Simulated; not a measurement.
## SiO2 (P3_221): In_Si, q = 0

How does the lattice of SiO2 (P3_221) respond to In_Si at charge 0, and which states lie at the filling edge? The model is a cell of 72 host atoms with 1 Si taken out and 1 In put in.

Method: plane-wave PAW DFT, PBEsol; relaxation and single points of a defect supercell.

### 1. Set-up

The cell holds 72 atoms: 23 Si, 48 O and 1 In. Cell: a = 9.896 Å, b = 9.896 Å, c = 10.882 Å, α = 90.0°, β = 90.0°, γ = 120.0°. It derives from SiO2 (space group P3_221). Nearest the centre at fractional (0.265, 0.265, 0.500): In11 at 0.00 Å, O17 at 1.62 Å, O5 at 1.62 Å, O15 at 1.62 Å, O7 at 1.62 Å, Si10 at 3.08 Å, Si21 at 3.08 Å, Si3 at 3.08 Å.

Screening for the image-charge correction: ε∞ = (2.49, 2.49, 2.52), ε0 = (4.63, 4.63, 4.85), from a response run on this crystal (DFPT, PBEsol) at that run's own cell.

The cell's shortest repeat is 9.9 Å.

The total moment is held at 1 μB.

### 2. Relaxation, PBEsol

Random displacements of about 0.05 Å break the site symmetry at the start, so that the relaxation can reach a distorted minimum if there is one. Forces are taken at one point at (¼, ¼, ¼). The electron count is odd, so at least one spin is unpaired; this run locks the moment at 1 μB.

Input file q0_M1.relax/input.yaml:

```yaml
crystal:
  lattice:
    - [9.89647401, 0.0, 0.0]
    - [-4.94823701, 8.5705979, 0.0]
    - [0.0, 0.0, 10.88248217]
  atoms:
    - { symbol: Si, position: [0.0, 0.23513139, 0.16666667] }
    - { symbol: Si, position: [0.26486861, 0.26486861, 0.0] }
    - { symbol: Si, position: [0.23513139, 0.0, 0.33333333] }
    - { symbol: O, position: [0.07267881, 0.36643258, 0.27399048] }
    - { symbol: O, position: [0.29375378, 0.42732119, 0.44065715] }
    - { symbol: O, position: [0.13356742, 0.20624622, 0.10732382] }
    - { symbol: O, position: [0.20624622, 0.13356742, 0.39267618] }
    - { symbol: O, position: [0.42732119, 0.29375378, 0.05934285] }
    - { symbol: O, position: [0.36643258, 0.07267881, 0.22600952] }
    - { symbol: Si, position: [0.0, 0.23513139, 0.66666667] }
    - { symbol: In, position: [0.26486861, 0.26486861, 0.5] }
    - { symbol: Si, position: [0.23513139, 0.0, 0.83333333] }
    - { symbol: O, position: [0.07267881, 0.36643258, 0.77399048] }
    - { symbol: O, position: [0.29375378, 0.42732119, 0.94065715] }
    - { symbol: O, position: [0.13356742, 0.20624622, 0.60732382] }
    - { symbol: O, position: [0.20624622, 0.13356742, 0.89267618] }
    - { symbol: O, position: [0.42732119, 0.29375378, 0.55934285] }
    - { symbol: O, position: [0.36643258, 0.07267881, 0.72600952] }
    - { symbol: Si, position: [0.0, 0.73513139, 0.16666667] }
    - { symbol: Si, position: [0.26486861, 0.76486861, 0.0] }
    - { symbol: Si, position: [0.23513139, 0.5, 0.33333333] }
    - { symbol: O, position: [0.07267881, 0.86643258, 0.27399048] }
    - { symbol: O, position: [0.29375378, 0.92732119, 0.44065715] }
    - { symbol: O, position: [0.13356742, 0.70624622, 0.10732382] }
    - { symbol: O, position: [0.20624622, 0.63356742, 0.39267618] }
    - { symbol: O, position: [0.42732119, 0.79375378, 0.05934285] }
    - { symbol: O, position: [0.36643258, 0.57267881, 0.22600952] }
    - { symbol: Si, position: [0.0, 0.73513139, 0.66666667] }
    - { symbol: Si, position: [0.26486861, 0.76486861, 0.5] }
    - { symbol: Si, position: [0.23513139, 0.5, 0.83333333] }
    - { symbol: O, position: [0.07267881, 0.86643258, 0.77399048] }
    - { symbol: O, position: [0.29375378, 0.92732119, 0.94065715] }
    - { symbol: O, position: [0.13356742, 0.70624622, 0.60732382] }
    - { symbol: O, position: [0.20624622, 0.63356742, 0.89267618] }
    - { symbol: O, position: [0.42732119, 0.79375378, 0.55934285] }
    - { symbol: O, position: [0.36643258, 0.57267881, 0.72600952] }
    - { symbol: Si, position: [0.5, 0.23513139, 0.16666667] }
    - { symbol: Si, position: [0.76486861, 0.26486861, 0.0] }
    - { symbol: Si, position: [0.73513139, 0.0, 0.33333333] }
    - { symbol: O, position: [0.57267881, 0.36643258, 0.27399048] }
    - { symbol: O, position: [0.79375378, 0.42732119, 0.44065715] }
    - { symbol: O, position: [0.63356742, 0.20624622, 0.10732382] }
    - { symbol: O, position: [0.70624622, 0.13356742, 0.39267618] }
    - { symbol: O, position: [0.92732119, 0.29375378, 0.05934285] }
    - { symbol: O, position: [0.86643258, 0.07267881, 0.22600952] }
    - { symbol: Si, position: [0.5, 0.23513139, 0.66666667] }
    - { symbol: Si, position: [0.76486861, 0.26486861, 0.5] }
    - { symbol: Si, position: [0.73513139, 0.0, 0.83333333] }
    - { symbol: O, position: [0.57267881, 0.36643258, 0.77399048] }
    - { symbol: O, position: [0.79375378, 0.42732119, 0.94065715] }
    - { symbol: O, position: [0.63356742, 0.20624622, 0.60732382] }
    - { symbol: O, position: [0.70624622, 0.13356742, 0.89267618] }
    - { symbol: O, position: [0.92732119, 0.29375378, 0.55934285] }
    - { symbol: O, position: [0.86643258, 0.07267881, 0.72600952] }
    - { symbol: Si, position: [0.5, 0.73513139, 0.16666667] }
    - { symbol: Si, position: [0.76486861, 0.76486861, 0.0] }
    - { symbol: Si, position: [0.73513139, 0.5, 0.33333333] }
    - { symbol: O, position: [0.57267881, 0.86643258, 0.27399048] }
    - { symbol: O, position: [0.79375378, 0.92732119, 0.44065715] }
    - { symbol: O, position: [0.63356742, 0.70624622, 0.10732382] }
    - { symbol: O, position: [0.70624622, 0.63356742, 0.39267618] }
    - { symbol: O, position: [0.92732119, 0.79375378, 0.05934285] }
    - { symbol: O, position: [0.86643258, 0.57267881, 0.22600952] }
    - { symbol: Si, position: [0.5, 0.73513139, 0.66666667] }
    - { symbol: Si, position: [0.76486861, 0.76486861, 0.5] }
    - { symbol: Si, position: [0.73513139, 0.5, 0.83333333] }
    - { symbol: O, position: [0.57267881, 0.86643258, 0.77399048] }
    - { symbol: O, position: [0.79375378, 0.92732119, 0.94065715] }
    - { symbol: O, position: [0.63356742, 0.70624622, 0.60732382] }
    - { symbol: O, position: [0.70624622, 0.63356742, 0.89267618] }
    - { symbol: O, position: [0.92732119, 0.79375378, 0.55934285] }
    - { symbol: O, position: [0.86643258, 0.57267881, 0.72600952] }
  host:
    repeats: [2, 2, 2]
    atoms:
      - { symbol: Si, position: [0.0, 0.47026278, 0.33333333] }
      - { symbol: Si, position: [0.52973722, 0.52973722, 0.0] }
      # ... 7 more atoms of the perfect host
basis:
  ecutwfc: 420
  xc_grid: 2
hamiltonian:
  xc: pbesol
  pseudopotentials: { kind: paw, paw: { folder: soft_1 }, xc_functional: pbe }
kpoints:
  mp_grid: { grid: [1, 1, 1], shift: [0.25, 0.25, 0.25] }
magnetization:
  spin_polarized: true
  initial_magnetization: 1
  spin_locking: { lock_magnetization: hard }
scf:
  occupations: { method: fixed }
  max_iter: 60
output:
  forces: true
  charged_corrections:
    epsilon: [2.49, 2.49, 2.52]
    static_epsilon: [4.63, 4.63, 4.85]
    defect_position: [0.264869, 0.264869, 0.5]
relax:
  f_tol: 0.02
  max_steps: 80
  random_displacement: { amplitude: 0.05, seed: 1200 }
checkpoint:
  write: "../q0_M1.relax.run"
  compress: false
  write_wavefunctions: true
  write_every: 100000
```

Launch:

```bash
> dft run input.yaml --threads 4 --pin off --max-ram 7536MiB --backend cpu --events-out ev --progress --plain --runs-dir out
```

Numbers of over 12 decimals in the logs are rounded to 6 here.

Log:

```text
[... repeated set-up lines and file paths are left out, and long positions are rounded to six places ...]
Engine: dft, aarch64-unknown-linux-gnu
Pseudopotentials: kind: paw
Pseudopotential: Si, paw, valence charge 4, recommended cutoff 420 eV (normal), soft_1/Si.paw
Pseudopotential: O, paw, valence charge 6, recommended cutoff 420 eV (normal), soft_1/O.paw
Pseudopotential: In, paw, valence charge 13, recommended cutoff 420 eV (normal), soft_1/In.paw
Functional definition: PBEsol
  exchange = pbesol_x
  correlation = pbesol_c
Crystal: 72 atoms, lattice volume = 923.038 Å³
Basis set: ecut = 420 eV, 18049 PW (Γ), exchange–correlation on 144×144×150 points (8 copies of the dense FFT grid, shifted against one another)
Bands: 269, of which v1, the nominal top of the filled ones, is band 197 counted from 1 (196 counted from 0)
Symmetry: 1 space group operations
k-points: 1
Non-local potential: Si, projectors of the file, l = 0: 2, l = 1: 2, l = 2: 1
Non-local potential: O, projectors of the file, l = 0: 2, l = 1: 2, l = 2: 1
Non-local potential: In, projectors of the file, l = 0: 2, l = 1: 2, l = 2: 2, l = 3: 1
PAW form: soft (Blöchl's): semilocal exchange-correlation on the pseudo side does not see the compensation charge
PAW frozen core: Si, regenerated for the run's functional, and the local potential with it (the file was generated under x = pbe(κ = 0.804, μ = 0.219515), c = pbe(β = 0.066725))
PAW frozen core: O, regenerated for the run's functional, and the local potential with it (the file was generated under x = pbe(κ = 0.804, μ = 0.219515), c = pbe(β = 0.066725))
PAW frozen core: In, regenerated for the run's functional, and the local potential with it (the file was generated under x = pbe(κ = 0.804, μ = 0.219515), c = pbe(β = 0.066725))
PAW one-centre angular grid: Si, 110 points (default); XC on 64 Gauss nodes
PAW one-centre angular grid: O, 110 points (default); XC on 64 Gauss nodes
PAW one-centre angular grid: In, 590 points (default); XC on 64 Gauss nodes
Initial density: superposition of atomic densities (chi_scale 0.1, normalization cell, long waves kept (reshape's long-wave potential 0.41 eV rms))
Starting moments: Σ|m| = 1 μB on 72 of 72 sites
Initial wavefunctions: pseudopotential atomic-orbital guess
Functional: x = pbesol(κ = 0.804, μ = 0.123457), c = pbesol(β = 0.046)
SCF iter   1: F=—  HF=-46840.584377 eV  |F-HF|=—  |Δ(HF+E_count)|=         —  Δρ=6.24e-2 (↑6.24e-2 ↓6.24e-2)  dr2=1.40e2  dr2_m=2.33e-1  M=1.000 μB ∫|m|=1.034 μB  β_m=0.30  ethr=3.10e-3  ⟨swp⟩=5.0  Hψ=1944  notcnv=0  defer=140
preconditioner: auto → Resta (q_TF=auto, 2.366 Å⁻¹)  ε∞=2.8  [insulator: Δε(μ)=0.107 eV  Ē_g=18.027 eV  n_scr=212 (ndim 8)  ℏωp=24.2 eV  f_vac=0.006  ε∞_Penn≈2.8]
spin=Collinear: Resta preconditioning applied to the charge; magnetization (m = ρ↑ − ρ↓) channel mixes plain (no charge-response kernel on spin).
SCF iter   2: F=—  HF=-46808.668422 eV  |F-HF|=—  |Δ(HF+E_count)|=    3.19e1  Δρ=3.00e-2 (↑2.94e-2 ↓3.00e-2)  dr2=3.50e1  dr2_m=1.08e-1  M=1.000 μB ∫|m|=1.061 μB  β_m=0.42  ethr=3.10e-3  ⟨swp⟩=3.0  Hψ=964  notcnv=0  defer=140
SCF iter   3: F=—  HF=-46801.913938 eV  |F-HF|=—  |Δ(HF+E_count)|=    6.75e0  Δρ=1.88e-2 (↑1.34e-2 ↓1.88e-2)  dr2=5.41e0  dr2_m=2.89e-1  M=1.000 μB ∫|m|=1.146 μB  β_m=0.46  ethr=3.10e-3  ⟨swp⟩=3.5  Hψ=927  notcnv=0  defer=140
SCF iter   4: F=—  HF=-46801.101638 eV  |F-HF|=—  |Δ(HF+E_count)|=   8.12e-1  Δρ=8.62e-3 (↑7.68e-3 ↓8.62e-3)  dr2=1.23e0  dr2_m=9.83e-2  M=1.000 μB ∫|m|=1.125 μB  β_m=0.60  ethr=1.38e-3  ⟨swp⟩=2.5  Hψ=804  notcnv=0  defer=140
SCF iter   5: F=—  HF=-46801.157640 eV  |F-HF|=—  |Δ(HF+E_count)|=   5.60e-2  Δρ=4.24e-3 (↑2.25e-3 ↓4.24e-3)  dr2=3.37e-1  dr2_m=1.98e-2  M=1.000 μB ∫|m|=1.088 μB  β_m=0.57  ethr=3.14e-4  ⟨swp⟩=3.0  Hψ=900  notcnv=0  defer=140
SCF iter   6: F=—  HF=-46801.164720 eV  |F-HF|=—  |Δ(HF+E_count)|=   7.08e-3  Δρ=3.15e-3 (↑1.19e-3 ↓3.15e-3)  dr2=1.56e-1  dr2_m=1.25e-2  M=1.000 μB ∫|m|=1.078 μB  β_m=0.49  ethr=8.58e-5  ⟨swp⟩=3.0  Hψ=812  notcnv=0  defer=141
SCF iter   7: F=—  HF=-46801.159216 eV  |F-HF|=—  |Δ(HF+E_count)|=   5.50e-3  Δρ=9.22e-4 (↑5.87e-4 ↓9.22e-4)  dr2=1.82e-2  dr2_m=7.40e-4  M=1.000 μB ∫|m|=1.075 μB  β_m=0.50  ethr=3.97e-5  ⟨swp⟩=2.5  Hψ=803  notcnv=0  defer=141
SCF iter   8: F=—  HF=-46801.163530 eV  |F-HF|=—  |Δ(HF+E_count)|=   4.31e-3  Δρ=3.68e-4 (↑2.93e-4 ↓3.68e-4)  dr2=3.55e-3  dr2_m=1.09e-4  M=1.000 μB ∫|m|=1.073 μB  β_m=0.58  ethr=4.63e-6  ⟨swp⟩=3.0  Hψ=806  notcnv=0  defer=141
SCF iter   9: F=—  HF=-46801.167097 eV  |F-HF|=—  |Δ(HF+E_count)|=   3.57e-3  Δρ=1.33e-4 (↑1.07e-4 ↓1.33e-4)  dr2=5.24e-4  dr2_m=8.29e-6  M=1.000 μB ∫|m|=1.072 μB  β_m=0.58  ethr=9.02e-7  ⟨swp⟩=2.0  Hψ=835  notcnv=0  defer=141
SCF iter  10: F=—  HF=-46801.167955 eV  |F-HF|=—  |Δ(HF+E_count)|=   8.58e-4  Δρ=5.31e-5 (↑3.86e-5 ↓5.31e-5)  dr2=6.54e-5  dr2_m=1.97e-6  M=1.000 μB ∫|m|=1.071 μB  β_m=0.59  ethr=1.33e-7  ⟨swp⟩=2.0  Hψ=798  notcnv=0  defer=141
SCF iter  11: F=—  HF=-46801.168044 eV  |F-HF|=—  |Δ(HF+E_count)|=   8.93e-5  Δρ=3.16e-5 (↑1.81e-5 ↓3.16e-5)  dr2=1.71e-5  dr2_m=1.08e-6  M=1.000 μB ∫|m|=1.071 μB  β_m=0.60  ethr=1.66e-8  ⟨swp⟩=2.5  Hψ=795  notcnv=0  defer=141
SCF iter  12: F=—  HF=-46801.168062 eV  |F-HF|=—  |Δ(HF+E_count)|=   1.81e-5  Δρ=1.06e-5 (↑9.28e-6 ↓1.06e-5)  dr2=2.70e-6  dr2_m=8.57e-8  M=1.000 μB ∫|m|=1.071 μB  β_m=0.62  ethr=2.54e-9  ⟨swp⟩=4.0  Hψ=1575  notcnv=0
SCF iter  13: F=-46801.168068 eV  HF=-46801.168067 eV  |F-HF|=6.63e-7  |Δ(HF+E_count)|=   4.84e-6  Δρ=3.33e-6 (↑3.33e-6 ↓3.22e-6)  dr2=2.85e-7  dr2_m=7.64e-9  M=1.000 μB ∫|m|=1.071 μB  ethr=6.87e-10  ⟨swp⟩=4.0  Hψ=1235  notcnv=0
SCF 1 converged in 13 iterations: F = -46801.168068 eV  dr2 = 2.85e-7
  greatest PAW one-centre occupation: 0.994 electrons in one spin orbital (limit 2), on the In atom at site 10 (counted from 0), in its partial waves of l = 2
relax step   1: F+E_penalty+E_count = -46801.16806767 eV  Δ(F+E_penalty+E_count) = +0.000e0 eV  max|allowed force component| = 2.183e1 eV/Å  Δτ_max = 0.0000 Å  (13 SCF iters, dr2 threshold 1.00e-5 eV, accepted)
[... the SCF cycles and remarks between the steps are left out from here to the last step ...]
relax step   2: F+E_penalty+E_count = -46810.95991892 eV  Δ(F+E_penalty+E_count) = -9.792e0 eV  max|allowed force component| = 6.807e0 eV/Å  Δτ_max = 0.1914 Å  (11 SCF iters, dr2 threshold 1.00e-4 eV, accepted)
relax step   3: F+E_penalty+E_count = -46814.44416973 eV  Δ(F+E_penalty+E_count) = -3.484e0 eV  max|allowed force component| = 2.119e0 eV/Å  Δτ_max = 0.1838 Å  (17 SCF iters, dr2 threshold 1.00e-4 eV, accepted)
[...]
SCF iter   7: F=—  HF=-46815.479573 eV  |F-HF|=—  |Δ(HF+E_count)|=   4.95e-4  Δρ=1.55e-4 (↑5.83e-5 ↓1.55e-4)  dr2=3.09e-4  dr2_m=3.93e-5  M=1.000 μB ∫|m|=1.101 μB  β_m=0.26  ethr=8.19e-6  ⟨swp⟩=1.0  Hψ=404  notcnv=0  defer=134
SCF iter   8: F=—  HF=-46815.479594 eV  |F-HF|=—  |Δ(HF+E_count)|=   2.06e-5  Δρ=4.99e-4 (↑3.06e-5 ↓4.99e-4)  dr2=3.14e-3  dr2_m=5.38e-4  M=1.000 μB ∫|m|=1.101 μB  β_m=0.26  ethr=7.85e-8  ⟨swp⟩=2.0  Hψ=698  notcnv=0  defer=134
SCF iter   9: F=—  HF=-46815.479560 eV  |F-HF|=—  |Δ(HF+E_count)|=   3.43e-5  Δρ=1.28e-4 (↑1.62e-5 ↓1.28e-4)  dr2=2.01e-4  dr2_m=3.73e-5  M=1.000 μB ∫|m|=1.101 μB  β_m=0.35  ethr=7.85e-8  ⟨swp⟩=1.0  Hψ=404  notcnv=0  defer=134
SCF iter  10: F=—  HF=-46815.479571 eV  |F-HF|=—  |Δ(HF+E_count)|=   1.12e-5  Δρ=7.80e-5 (↑5.15e-6 ↓7.80e-5)  dr2=7.50e-5  dr2_m=1.37e-5  M=1.000 μB ∫|m|=1.101 μB  β_m=0.53  ethr=5.11e-8  ⟨swp⟩=1.0  Hψ=404  notcnv=0  defer=134
SCF iter  11: F=—  HF=-46815.478578 eV  |F-HF|=—  |Δ(HF+E_count)|=   9.93e-4  Δρ=3.02e-5 (↑2.79e-6 ↓3.02e-5)  dr2=1.12e-5  dr2_m=2.07e-6  M=1.000 μB ∫|m|=1.101 μB  β_m=0.77  ethr=1.91e-8  ⟨swp⟩=1.0  Hψ=538  notcnv=0  defer=134
SCF iter  12: F=—  HF=-46815.478579 eV  |F-HF|=—  |Δ(HF+E_count)|=   1.31e-6  Δρ=8.61e-5 (↑3.52e-6 ↓8.61e-5)  dr2=1.08e-4  dr2_m=1.53e-5  M=1.000 μB ∫|m|=1.101 μB  β_m=0.44  ethr=2.84e-9  ⟨swp⟩=2.0  Hψ=406  notcnv=0  defer=134  recentre
SCF iter  13: F=—  HF=-46815.478578 eV  |F-HF|=—  |Δ(HF+E_count)|=   1.38e-6  Δρ=2.95e-6 (↑8.29e-7 ↓2.95e-6)  dr2=1.07e-7  dr2_m=1.81e-8  M=1.000 μB ∫|m|=1.101 μB  β_m=0.51  ethr=2.54e-11  ⟨swp⟩=4.0  Hψ=1887  notcnv=0
iter 14 did not close the SCF: its close was put off for a magnetic moment that had not settled (scf_convergence_deferred on its scf_iter line)
SCF iter  14: F=-46815.478578 eV  HF=-46815.478578 eV  |F-HF|=4.52e-8  |Δ(HF+E_count)|=   5.77e-9  Δρ=2.12e-6 (↑3.77e-7 ↓2.12e-6)  dr2=5.78e-8  dr2_m=8.75e-9  M=1.000 μB ∫|m|=1.101 μB  β_m=0.46  ethr=2.54e-11  ⟨swp⟩=3.0  Hψ=1239  notcnv=0
iter 15 did not close the SCF: its close was put off for a magnetic moment that had not settled (scf_convergence_deferred on its scf_iter line)
SCF iter  15: F=-46815.478578 eV  HF=-46815.478578 eV  |F-HF|=8.10e-8  |Δ(HF+E_count)|=   2.47e-9  Δρ=2.55e-6 (↑2.93e-7 ↓2.55e-6)  dr2=9.54e-8  dr2_m=1.25e-8  M=1.000 μB ∫|m|=1.101 μB  β_m=0.32  ethr=1.47e-11  ⟨swp⟩=2.0  Hψ=1308  notcnv=0
iter 16 did not close the SCF: its close was put off for a magnetic moment that had not settled (scf_convergence_deferred on its scf_iter line)
SCF iter  16: F=-46815.478578 eV  HF=-46815.478578 eV  |F-HF|=2.00e-8  |Δ(HF+E_count)|=   2.88e-9  Δρ=1.39e-6 (↑1.39e-7 ↓1.39e-6)  dr2=2.47e-8  dr2_m=4.31e-9  M=1.000 μB ∫|m|=1.101 μB  β_m=0.34  ethr=1.47e-11  ⟨swp⟩=2.0  Hψ=1155  notcnv=0
iter 17 did not close the SCF: its close was put off for a magnetic moment that had not settled (scf_convergence_deferred on its scf_iter line)
SCF iter  17: F=-46815.478578 eV  HF=-46815.478578 eV  |F-HF|=2.40e-9  |Δ(HF+E_count)|=  1.46e-11  Δρ=4.91e-7 (↑7.67e-8 ↓4.91e-7)  dr2=3.09e-9  dr2_m=5.49e-10  M=1.000 μB ∫|m|=1.101 μB  β_m=0.37  ethr=6.28e-12  ⟨swp⟩=1.0  Hψ=950  notcnv=0
SCF iter  18: F=-46815.478578 eV  HF=-46815.478578 eV  |F-HF|=2.07e-9  |Δ(HF+E_count)|=  8.73e-11  Δρ=4.47e-7 (↑2.68e-8 ↓4.47e-7)  dr2=2.53e-9  dr2_m=4.14e-10  M=1.000 μB ∫|m|=1.101 μB  ethr=1.00e-12  ⟨swp⟩=1.0  Hψ=950  notcnv=0
SCF 8 converged in 18 iterations: F = -46815.478578 eV  dr2 = 2.53e-9
relax step   8: F+E_penalty+E_count = -46815.47857759 eV  Δ(F+E_penalty+E_count) = -5.170e-4 eV  max|allowed force component| = 1.580e-2 eV/Å  Δτ_max = 0.0078 Å  (18 SCF iters, accepted)
NSCF: frozen V_eff on 1 k-points
the band table was solved once a step of the walk had ended and its energy, with any forces and stress, was formed, with the checks that follow a solve (2912 applications of the Hamiltonian). They found nothing against the state; [...]
SCF converged after 18 iterations
Stability checked in part: among states of this total moment the steps that led to this state did not find it unstable. No probe was made; neither looks for a lower state of another moment (fixed_total_moment; see scf.lower_state_search)
Magnetization: 1.0000 μB (197.0000 up, 196.0000 down)
Absolute magnetization: 1.1016 μB (∫|ρ↑−ρ↓|, with the PAW one-centre terms)
Spin contamination: 0.0011 ħ² per cell (⟨S²⟩ above its minimum at these occupations)
Per-site moments (μB) at R_I (Å): [(-4.596108211536586e-5, 0.668026), (-0.000129543, 0.669196), (-0.000724317, 0.662462), [... 69 left out ...]
Free energy (F): -46815.478578 eV
Harris-Foulkes:  -46815.478578 eV  (|F-HF|=2.07e-9)
Internal energy: -46815.478578 eV  (E = F + TS)
E sigma→0 (E₀):  -46815.478578 eV
Fermi energy:    2.593941 (↑ 2.449135, ↓ 2.593941) eV
--- Per-component energies (eV) ---
  E_band       = -1725.683777
  E_kinetic    = 9458.939706
  E_local      = -24532.451973  (includes V_loc(G=0)·N_el)
  E_nonlocal   = 3370.158562
  E_hartree    = 9004.925541
  E_xc         = -4841.138991
  E_vxc        = -5569.590105  (∫ρ·V_xc dr)
  E_paw        = -23175.815825  (= ΣΔE_a)
  E_vpaw       = -2462.631182  (= ΣTr[D̂ρ^β])
  E_aug_tail   = 0.040187  (compensation charges beyond the density's cutoff)
  E_ewald      = -16102.791404
  E_core_change = 2.655620  (= ΣΔE_core)
  E_smearing   = -0.000000  (= −TS)
  E_closure    = -0.000000  (closes the sum)
  Σ components = -46815.478578   (vs F -46815.478578, Δ=0.00e0)
--- Forces (eV/Å), atoms counted from 1 ---
  atom   1  Si     0.00257337     0.00090847    -0.00191390
  atom   2  Si    -0.00032820     0.00007133    -0.00064578
  atom   3  Si     0.00482512    -0.00821495     0.00380348
  [... 1 atom left out ...]
  atom   5  O     -0.00240684    -0.00488771    -0.00070272
  [... 1 atom left out ...]
  atom   7  O      0.00125296    -0.00135101    -0.00366936
  [... 2 atoms left out ...]
  atom  10  Si     0.00198176    -0.00046138    -0.00624127
  atom  11  In     0.01067337     0.00986791     0.00221728
  [... 3 atoms left out ...]
  atom  15  O     -0.01255252    -0.00084312     0.00445624
  [... 1 atom left out ...]
  atom  17  O     -0.00385811    -0.00569618     0.00496866
  atom  18  O      0.00603560     0.00173191    -0.00290382
  [... 2 atoms left out ...]
  atom  21  Si     0.00860219     0.00625739     0.00995882
  [... 24 atoms left out ...]
  atom  46  Si    -0.01334052     0.01003833    -0.00762260
  [... 26 atoms left out ...]
  max |Σ_I F_I| component: 5.72e-6 eV/Å
--- Band table (eV) ---
  k-point 0 ↑: bands = ["-16.6810", "-16.5510", "-16.5060", "-16.4546", [... 261 left out ...] "14.0438", "14.0563", "14.1474", "14.1984"]
  k-point 0 ↓: bands = ["-16.6704", "-16.5358", "-16.4943", "-16.4448", [... 261 left out ...] "14.0511", "14.0666", "14.1533", "14.2065"]
--- Relaxed structure (8 steps of the walk, 8 accepted, 0 SCFs on fresh bases) ---
  F+E_penalty+E_count = -46815.47857759 eV   max|allowed force component| = 1.580e-2 eV/Å
  atoms:
    - { symbol: Si, position: [0.005872, 0.238478, 0.170419] }
    - { symbol: Si, position: [0.272314, 0.272336, -0.000473] }
    - { symbol: Si, position: [0.225096, -0.002752, 0.322657] }
    [... 1 atom left out ...]
    - { symbol: O, position: [0.315430, 0.488668, 0.442151] }
    [... 1 atom left out ...]
    - { symbol: O, position: [0.186435, 0.131324, 0.359924] }
    [... 2 atoms left out ...]
    - { symbol: Si, position: [-0.002703, 0.225211, 0.677178] }
    - { symbol: In, position: [0.281807, 0.282619, 0.499561] }
    [... 3 atoms left out ...]
    - { symbol: O, position: [0.133124, 0.188320, 0.641066] }
    [... 1 atom left out ...]
    - { symbol: O, position: [0.487574, 0.312754, 0.555703] }
    - { symbol: O, position: [0.370969, 0.073193, 0.721008] }
    [... 2 atoms left out ...]
    - { symbol: Si, position: [0.232515, 0.521634, 0.328286] }
    [... 24 atoms left out ...]
    - { symbol: Si, position: [0.521705, 0.231790, 0.670421] }
    [... 26 atoms left out ...]
```

It took 5.8 min on 4 threads of Arm Neoverse V1, shared host; peak memory 2.8 GiB; 23 min of CPU time.

(Continued in part 2 of 2.)

[Logs are printed without paths, hosts, clocks, repeated set-up lines and the standing remarks that a program may print on its own settings, such as how far it seeks lower states.]

[Hosts, paths, dates, database ids (printed as entryN), source tags and the programs' standing remarks are cut or masked in the printed files.]

[A defect's name tells the site on which it was built; relaxed atoms can leave that site.]

[For some hosts the program warned that the k-mesh of the response run may be too coarse for force constants and the static dielectric constant; such warnings are not shown here.]
